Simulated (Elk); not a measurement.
# BaFeO3: spin-resolved bands and density of states

Aim: the bands and densities of states of BaFeO3 in the lowest state of several starts.

Calculated with Elk 11.2.3 (patched build); PBE with U = 5.40 eV, J = 0.90 eV on Fe d; all-electron APW+lo, Dirac cores, scalar-relativistic bands.

The database entry behind the starting cell differs from later determinations by our own check (an axis about 1.3 % long against later determinations), so it need not match the best structure at ambient conditions.

**1. The starting structure**

The structure is cubic, space group Pm-3m (No. 221). The conventional cell has a = 4.020 Å, b = 4.020 Å, c = 4.020 Å, α = 90.00°, β = 90.00°, γ = 90.00°. Nearest to Ba lie 12 O at 2.84 Å. Nearest to Fe lie 6 O at 2.01 Å. Nearest to O lie 2 Fe at 2.01 Å and 4 Ba at 2.84 Å. Farther neighbours and most contacts between anions are not listed.

**2. Ground-state run**

Bands and densities of states are read from a converged potential, so the magnetic state comes first.

This is the lowest of the starts that converged (ferro +).

Moments are seeded by fields in the spheres (the last three columns under atoms), set against the wanted direction and reduced each loop.

Contents of elk.in:

```
tasks
  0
  33
  73

xctype
  20

reducebf
  0.6

epsengy
  1e-05

maxscl
  100

rgkmax
  7.0

nempty
  12

swidth
  0.003

lmaxi
  3

spinpol
  .true.

sppath
  './'

avec
  7.59669902100 0.00000000000 0.00000000000
  0.00000000000 7.59669902100 0.00000000000
  0.00000000000 0.00000000000 7.59669902100

atoms
  3
  'Ba.in'
  1
  0.0000000000 0.0000000000 0.0000000000   0.000000 0.000000 0.000000
  'Fe.in'
  1
  0.5000000000 0.5000000000 0.5000000000   0.000000 0.000000 -0.300000
  'O.in'
  3
  0.5000000000 0.5000000000 0.0000000000   0.000000 0.000000 0.000000
  0.0000000000 0.5000000000 0.5000000000   0.000000 0.000000 0.000000
  0.5000000000 0.0000000000 0.5000000000   0.000000 0.000000 0.000000

ngridk
  6 6 6

dft+u
  1 1
  2 2 0.198446 0.033074

plot3d
  0 0 0
  1 0 0
  0 1 0
  0 0 1
  21 21 21
```

Run with:

```console
$ OMP_NUM_THREADS=2 elk
```

Numbers of over 12 decimals in the logs are rounded to 6 here.

The program printed:

```text
Warning(gndstate): forces or DFT+U at lmaxo under 8 : 6
  [figures from our tests cut]: type lmaxo 8 and lmaxapw 10

--- INFO.OUT ---
┌─────────────────────────┐
│ Elk code version 11.2.3 │
└─────────────────────────┘

All units are atomic (Hartree, Bohr, etc.)

┌─────────────────────────────────────────────────┐
│ Ground-state run starting from atomic densities │
└─────────────────────────────────────────────────┘

Lattice vectors :
   7.596699021       0.000000000       0.000000000
   0.000000000       7.596699021       0.000000000
   0.000000000       0.000000000       7.596699021

Species : 1 (Ba)
 parameters loaded from : Ba.in
 name : barium
 nuclear charge    :   -56.00000000
 electronic charge :    56.00000000
 atomic mass :    250331.8071
 muffin-tin radius :    2.800000000
 number of radial points in muffin-tin :   1393
 inner part over the whole radius :   0.9950032293E-02
 number on inner part of muffin-tin    :    996
 approximate nuclear radius :   0.9171481901E-04
 number of mesh points to nuclear radius :    504
 atomic positions (lattice), magnetic fields (Cartesian) :
  1 :   0.00000000  0.00000000  0.00000000    0.00000000  0.00000000  0.00000000

Species : 2 (Fe)
 parameters loaded from : Fe.in
 name : iron
 nuclear charge    :   -26.00000000
 electronic charge :    26.00000000
 atomic mass :    101799.2075
 muffin-tin radius :    2.141914006
 number of radial points in muffin-tin :    993
 inner part over the whole radius :   0.9919286542E-02
 number on inner part of muffin-tin    :    698
 approximate nuclear radius :   0.7160107270E-04
 number of mesh points to nuclear radius :    334
 atomic positions (lattice), magnetic fields (Cartesian) :
  1 :   0.50000000  0.50000000  0.50000000    0.00000000  0.00000000 -0.30000000

Species : 3 (O)
 parameters loaded from : O.in
 name : oxygen
 nuclear charge    :   -8.000000000
 electronic charge :    8.000000000
 atomic mass :    29165.12205
 muffin-tin radius :    1.606435505
 number of radial points in muffin-tin :    593
 inner part over the whole radius :   0.9821042156E-02
 number on inner part of muffin-tin    :    406
 approximate nuclear radius :   0.5115538663E-04
 number of mesh points to nuclear radius :    174
 atomic positions (lattice), magnetic fields (Cartesian) :
  1 :   0.50000000  0.50000000  0.00000000    0.00000000  0.00000000  0.00000000
  2 :   0.00000000  0.50000000  0.50000000    0.00000000  0.00000000  0.00000000
  3 :   0.50000000  0.00000000  0.50000000    0.00000000  0.00000000  0.00000000

Total number of atoms per unit cell :    5
Total muffin-tin volume :    185.2095994
 ratio of muffin-tin to unit cell volume :   0.4224630518

Spin treatment :
 spin-polarised
 global magnetic field (Cartesian) :    0.000000000       0.000000000       0.000000000
 collinear magnetisation in z-direction

Number of Bravais lattice symmetries :   48
Number of crystal symmetries         :   48
Crystal has inversion symmetry
Real symmetric eigensolver will be used

k-point grid :      6     6     6
k-point offset :    0.000000000       0.000000000       0.000000000
k-point set is reduced with full crystal symmetry group
Total number of k-points :       20

Muffin-tin radius times maximum |G+k| :    7.000000000
 using average radius
Maximum |G+k| for APW functions       :    3.585617181
Maximum (1/2)|G+k|²                   :    6.428325284
Maximum |G| for potential and density :    12.00000000
Constant for pseudocharge density :    8
 order of it for each species :   15  15  15
 order of it for pair densities of each species (exact exchange by exxq0 0: 15) :   15  12   5
Radial integration step length :    1

G-vector grid sizes :     30    30    30
Number of G-vectors :    12893

Maximum angular momentum used for
 APW functions            :    8
 outer part of muffin-tin :    6
 inner part of muffin-tin :    3

Number of empty states         :     60
Total number of valence states :    176
Total number of core states    :     52

Third-order local-orbitals added for an l without core states : T
Total number of local-orbitals :     65

Exchange-correlation functional :     20     0     0
 Perdew-Burke-Ernzerhof, Phys. Rev. Lett. 77, 3865 (1996)
 gradient requirement :    1
 generalised gradient approximation (GGA)

DFT+U calculation
 fully localised limit (FLL)
 see Phys. Rev. B 52, R5467 (1995)
 species : 2 (Fe), l = 2, U =   0.19844600, J =   0.03307400

Smearing type :    3
 Fermi-Dirac
Smearing width :   0.3000000000E-02
Effective electronic temperature (K) :    947.3250744

Mixing type :    3
 Broyden mixing, J. Phys. A: Math. Gen. 17, L317 (1984)

Kohn-Sham potential initialised from atomic data

┌──────────────────────────────┐
│ Self-consistent loop started │
└──────────────────────────────┘

┌─────────────────┐
│ Loop number : 1 │
└─────────────────┘

Energies :
 Fermi                       :     0.142541
 sum of occupied eigenvalues :     -5867.5843050207
 electron kinetic            :      10197.286118540
 core electron kinetic       :      9748.5345756472
 Coulomb                     :     -19556.095677615
 Coulomb potential           :     -15703.211872753
 nuclear-nuclear             :     -1027.0915150280
 electron-nuclear            :     -21375.637081662
 Hartree                     :      2846.6329190746
 Madelung                    :     -11704.489741239
 xc potential                :     -361.47023246552
 xc effective B-field        :    -0.284030
 external B-field            :      0.000000
 exchange                    :     -274.71640771726
 correlation                 :     -5.050162
 DFT+U                       :     0.277130
 electron entropic           :    -0.71378597803002E-03
 total energy                :     -9638.2997127346
 (external B-field energy excluded from total)

Density of states at Fermi energy :    22.56501933
 (states/Hartree/unit cell)

Estimated indirect band gap :   0.7183082882E-02
 from k-point 16 to k-point 4
Estimated direct band gap   :   0.1134666373E-01
 at k-point 3

Charges :
 core                        :    52.00000000
 valence                     :    54.00000000
 interstitial                :    6.612128052
 muffin-tins (core leakage)
  species : 1 (Ba)
   atom 1                    :    53.61484325     (  0.5191472809E-05)
  species : 2 (Fe)
   atom 1                    :    22.87541659     ( -0.2192826773E-06)
  species : 3 (O)
   atom 1                    :    7.632537370     ( -0.1720431793E-06)
   atom 2                    :    7.632537370     ( -0.1720431793E-06)
   atom 3                    :    7.632537370     ( -0.1720431793E-06)
 total in muffin-tins        :    99.38787195
 total calculated charge     :    105.9995387
 total charge                :    106.0000000
 error                       :   0.4612710137E-03

Moments :
 interstitial                :   0.2184976927
 muffin-tins
  species : 1 (Ba)
   atom 1                    :   0.7934733764E-02
  species : 2 (Fe)
   atom 1                    :    3.596634067
  species : 3 (O)
   atom 1                    :   0.5172850947E-01
   atom 2                    :   0.5172850947E-01
   atom 3                    :   0.5172850947E-01
 total in muffin-tins        :    3.759754330
 total moment                :    3.978252022

[... earlier loops left out ...]

┌──────────────────┐
│ Loop number : 26 │
└──────────────────┘

Energies :
 Fermi                       :     0.235820
 sum of occupied eigenvalues :     -5854.0020163858
 electron kinetic            :      10203.368373825
 core electron kinetic       :      9748.0222180475
 Coulomb                     :     -19561.735299259
 Coulomb potential           :     -15692.683670080
 nuclear-nuclear             :     -1027.0915150280
 electron-nuclear            :     -21397.085507658
 Hartree                     :      2862.4417234269
 Madelung                    :     -11715.393464219
 xc potential                :     -364.35933271346
 xc effective B-field        :    -0.327389
 external B-field            :      0.000000
 exchange                    :     -274.88694015517
 correlation                 :     -5.072197
 DFT+U                       :     0.371443
 electron entropic           :    -0.17099678615206E-02
 total energy                :     -9637.9563296516
 (external B-field energy excluded from total)

Density of states at Fermi energy :    57.19668650
 (states/Hartree/unit cell)

Estimated indirect band gap :   0.2305375356E-02
 from k-point 7 to k-point 6
Estimated direct band gap   :   0.8558503932E-02
 at k-point 10

Charges :
 core                        :    52.00000000
 valence                     :    54.00000000
 interstitial                :    6.833621582
 muffin-tins (core leakage)
  species : 1 (Ba)
   atom 1                    :    53.77081778     (  0.5081746139E-05)
  species : 2 (Fe)
   atom 1                    :    24.05470445     ( -0.2192835424E-06)
  species : 3 (O)
   atom 1                    :    7.113618727     ( -0.1693329903E-06)
   atom 2                    :    7.113618727     ( -0.1693329903E-06)
   atom 3                    :    7.113618727     ( -0.1693329903E-06)
 total in muffin-tins        :    99.16637842
 total calculated charge     :    105.9997032
 total charge                :    106.0000000
 error                       :   0.2968056272E-03

Moments :
 interstitial                :   0.1188724310
 muffin-tins
  species : 1 (Ba)
   atom 1                    :   0.6895703425E-02
  species : 2 (Fe)
   atom 1                    :    3.904007817
  species : 3 (O)
   atom 1                    :   0.6547409317E-01
   atom 2                    :   0.6547409317E-01
   atom 3                    :   0.6547409317E-01
 total in muffin-tins        :    4.107325800
 total moment                :    4.226198231

┌──────────────────────────────┐
│ Self-consistent loop stopped │
└──────────────────────────────┘

Warning : forces or DFT+U at lmaxo under 8 : 6

Wrote STATE.OUT
```

Run time: 6.7 min. Hardware: 2 threads of Arm Neoverse V2, shared host; peak memory 0.3 GiB; 13 min of CPU time.

Spin moment in the muffin-tin sphere by atom:

| atom | spin moment in the muffin-tin sphere (μB) |
| --- | --- |
| Ba1 | 0.01 |
| Fe2 | 3.90 |
| O3 | 0.07 |
| O4 | 0.07 |
| O5 | 0.07 |

Read from the output:

- density of states at the Fermi level: 2.102 states/eV/cell
- moment between the spheres: 0.1189 μB
- magnetization: 4.226 μB
- final state: ferromagnetic

**3. Bands and density of states**

The potential is kept. Point names follow a standard table for this cell's lattice and can differ from other conventions. The density of states is interpolated from the levels on the mesh (so its value at the Fermi level can differ from the smeared one of the ground-state run), and the bands are solved anew along a path of special points.

elk.in, as its differences from that of step 2:

```diff
@@ -1,5 +1,5 @@
 tasks
-  0
-  33
-  73
+  10
+  20
+  15
 
@@ -47,3 +47,3 @@
   1
-  0.5000000000 0.5000000000 0.5000000000   0.000000 0.000000 -0.300000
+  0.5000000000 0.5000000000 0.5000000000   0.000000 0.000000 -0.000300
   'O.in'
@@ -61,7 +61,14 @@
 
-plot3d
-  0 0 0
-  1 0 0
-  0 1 0
-  0 0 1
-  21 21 21
+wplot
+  300 60 1
+  -0.35000 0.25000
+
+plot1d
+  7 84
+  0.00000000 0.00000000 0.00000000
+  0.00000000 0.50000000 0.00000000
+  0.50000000 0.50000000 0.00000000
+  0.00000000 0.00000000 0.00000000
+  0.50000000 0.50000000 0.50000000
+  0.00000000 0.50000000 0.00000000
+  0.50000000 0.50000000 0.50000000
```

Run with:

```console
$ OMP_NUM_THREADS=2 elk
```

The program printed:

```text
┌─────────────────────────────────┐
│ Elk code version 11.2.3 started │
└─────────────────────────────────┘

Info(readinput): the functional depends on the density's gradient
 muffin-tin radial points multiplied by    2.00000
 (not where nrmtscf is given)

┌───────────────────┐
│ Current task : 10 │
└───────────────────┘
Info(checkmt): changed muffin-tin radius of species 2 (Fe) from   2.4000 to   2.1419
Info(checkmt): changed muffin-tin radius of species 3 (O) from   1.8000 to   1.6064

Info(writedos):
 Total density of states written to TDOS.OUT

 Partial density of states written to PDOS_Sss_Aaaaa.OUT
 for all species and atoms

 Spin-quantisation axis :    0.000000000       0.000000000       1.000000000

 Eigenvalues of a random matrix symmetrised with the site
 symmetries in the Yₗₘ basis written to ELMIREP.OUT for all
 species and atoms. Degenerate eigenvalues correspond to
 irreducible representations of each site symmetry group

 Interstitial density of states written to IDOS.OUT

 Fermi energy is at zero in plots

 DOS units are states/Hartree/unit cell

┌───────────────────┐
│ Current task : 20 │
└───────────────────┘

Info(bandstr):
 Band structure plot written to BAND.OUT

 Fermi energy is at zero in plot

 Vertex location lines written to BANDLINES.OUT

┌───────────────────┐
│ Current task : 15 │
└───────────────────┘

Info(writelsj):
 muffin-tin L, S and J expectation values written to LSJ.OUT

┌──────────────────┐
│ Elk code stopped │
└──────────────────┘
```

It took 2.1 min on 2 threads; peak memory 0.46 GiB; 3.8 min of CPU time.

Electronic bands along the path, in eV, zero at the Fermi level; # counts the bands kept:

| point | up #11 | up #12 | up #13 | up #14 | down #6 | down #7 | down #8 | down #9 |
| --- | --- | --- | --- | --- | --- | --- | --- | --- |
| Γ | -1.20 | -0.31 | -0.31 | -0.31 | -0.98 | -0.18 | -0.18 | -0.17 |
| 0.55 of the way | -1.20 | -0.84 | -0.52 | -0.52 | -1.40 | -1.28 | -0.60 | -0.60 |
| X | -1.00 | -0.99 | -0.79 | -0.79 | -1.58 | -1.58 | -0.88 | -0.88 |
| 0.55 of the way | -1.21 | -1.18 | -0.46 | 0.63 | -1.65 | -1.18 | -1.02 | -0.32 |
| M | -1.01 | -1.01 | -0.20 | 1.38 | -2.34 | -0.79 | -0.79 | 0.04 |
| halfway | -1.32 | -0.95 | -0.71 | 0.24 | -1.43 | -1.05 | -0.89 | -0.41 |
| Γ | -1.20 | -0.31 | -0.31 | -0.31 | -0.98 | -0.18 | -0.18 | -0.17 |
| halfway | -1.29 | -0.70 | 0.13 | 0.13 | -2.06 | -0.63 | -0.62 | -0.48 |
| R | -0.16 | -0.16 | 1.38 | 1.38 | -2.09 | 0.08 | 0.08 | 0.08 |
| halfway | -0.71 | -0.47 | -0.05 | 0.64 | -1.96 | -0.79 | -0.51 | -0.37 |
| X | -1.00 | -0.99 | -0.79 | -0.79 | -1.58 | -1.58 | -0.88 | -0.88 |
| 0.47 of the way | -0.75 | -0.50 | -0.17 | 0.54 | -1.92 | -0.85 | -0.57 | -0.45 |
| R | -0.16 | -0.16 | 1.38 | 1.38 | -2.09 | 0.08 | 0.08 | 0.08 |

The density of states has structure finer than the step of the table below, so its rows give means over 0.5 eV, whole bins alone (the curve runs from -9.52 to 6.75 eV). Peaks (eV: height): up -9.47: 4.58, -6.48: 11.9, -2.01: 2.81, -1.31: 6.72; down -9.42: 4.70, -3.37: 6.04, -2.07: 4.63, 2.45: 5.47; Ba1 p up -9.47: 3.91; Ba1 p down -9.42: 4.07; Fe2 d up -6.48: 10.1.

The density of states by energy, zero at the Fermi level; means over each step; 7 of 8 lines; values in states/eV/cell:

| energy (eV) | up | down | Ba1 p up | Ba1 p down | Fe2 d up | Fe2 d down | O3 p up |
| --- | --- | --- | --- | --- | --- | --- | --- |
| -9.0 | 1.5e-4 | 0.00246 | 1.3e-4 | 0.00215 | 0 | 0 | 0 |
| -8.5 | 0 | 0 | 0 | 0 | 0 | 0 | 0 |
| -8.0 | 0 | 0 | 0 | 0 | 0 | 0 | 0 |
| -7.5 | 0.0581 | 0 | 5.8e-5 | 0 | 0.0418 | 0 | 0.00337 |
| -7.0 | 2.03 | 0 | 0.0144 | 0 | 1.45 | 0 | 0.110 |
| -6.5 | 6.45 | 0 | 0.136 | 0 | 5.37 | 0 | 0.118 |
| -6.0 | 0.871 | 0.00182 | 0.0104 | 0 | 0.634 | 0 | 0.0368 |
| -5.5 | 0.614 | 0.171 | 0.00285 | 4.4e-5 | 0.359 | 0.00242 | 0.0396 |
| -5.0 | 0.338 | 0.721 | 4.7e-4 | 2.7e-4 | 0.122 | 0.0418 | 0.0348 |
| -4.5 | 0.364 | 0.778 | 7.3e-4 | 0.00296 | 0.0286 | 0.0704 | 0.0580 |
| -4.0 | 0.487 | 0.402 | 0.00307 | 0.00518 | 0.0222 | 0.0623 | 0.0844 |
| -3.5 | 0.906 | 3.78 | 0.0155 | 0.0417 | 0.0315 | 0.604 | 0.159 |
| -3.0 | 0.623 | 1.04 | 0.00647 | 0.0259 | 0.129 | 0.0899 | 0.0935 |
| -2.5 | 0.619 | 0.738 | 0.00885 | 0.0216 | 0.131 | 0.0744 | 0.0909 |
| -2.0 | 1.84 | 2.84 | 0.0271 | 0.145 | 0.217 | 0.325 | 0.320 |
| -1.5 | 3.86 | 1.51 | 0.112 | 0.0249 | 0.259 | 0.0983 | 0.768 |
| -1.0 | 3.78 | 2.59 | 0.102 | 0.0519 | 0.189 | 0.0829 | 0.807 |
| -0.5 | 2.74 | 2.72 | 0.0360 | 0.0607 | 0.108 | 0.0750 | 0.646 |
| 0.0 | 1.05 | 0.723 | 0.0107 | 0.00310 | 0.123 | 0.00317 | 0.234 |
| 0.5 | 0.726 | 0 | 0.00198 | 0 | 0.162 | 0 | 0.148 |
| 1.0 | 0.590 | 2.2e-4 | 3.0e-4 | 0 | 0.158 | 1.9e-4 | 0.116 |
| 1.5 | 0.0546 | 0.652 | 0 | 1.5e-4 | 0.0156 | 0.545 | 0.0119 |
| 2.0 | 0 | 2.48 | 0 | 0.00207 | 0 | 2.02 | 0 |
| 2.5 | 0 | 4.27 | 0 | 0.00758 | 0 | 3.37 | 0 |
| 3.0 | 0 | 0.862 | 0 | 0.00119 | 0 | 0.642 | 0 |
| 3.5 | 0 | 0.664 | 0 | 1.3e-4 | 0 | 0.461 | 0 |
| 4.0 | 0 | 0.695 | 0 | 2.8e-5 | 0 | 0.464 | 0 |
| 4.5 | 0 | 0.368 | 0 | 0 | 0 | 0.241 | 0 |
| 5.0 | 0 | 9.5e-4 | 0 | 0 | 0 | 6.2e-4 | 0 |
| 5.5 | 0.0208 | 0.0145 | 2.3e-5 | 1.3e-5 | 0 | 0 | 1.4e-4 |
| 6.0 | 0.155 | 0.135 | 4.6e-4 | 4.0e-4 | 7.4e-5 | 2.7e-4 | 0.00196 |

**4. Results**

```
state          : ferromagnetic
largest moment : 3.90 μB
```

**Reading.** Right at the Fermi level (the table gives means over its steps) the density of states is 1.0 states/eV a cell for spin up and 0.60 for spin down. Within the window shown, the centres of the Fe2 d states of the two spins lie 7.3 eV apart, a rough measure of the splitting of the spins, to which the U adds. The state is the lowest of the starts that converged; no opposed start was among them. These are Kohn–Sham levels without spin–orbit coupling. The net moment is no whole number, as in a metal, where a U can create or inflate moments that the crystal lacks. With a GGA and lmaxo under 10 this build's totals carry angular errors that reach some ten meV an atom in oxides, so smaller differences are in doubt.

[Logs and program files are shortened in this print: banners, set-up blocks, solver, clock and traceback lines can be left out without a mark of their own.]

[Logs are printed without paths, hosts, clocks, repeated set-up lines and the standing remarks that a program may print on its own settings, such as how far it seeks lower states.]

[Hosts, paths, dates, database ids (printed as entryN), source tags and the programs' standing remarks are cut or masked in the printed files.]

[Where a cell is said to come from a database of computed structures, the database is the Materials Project.]
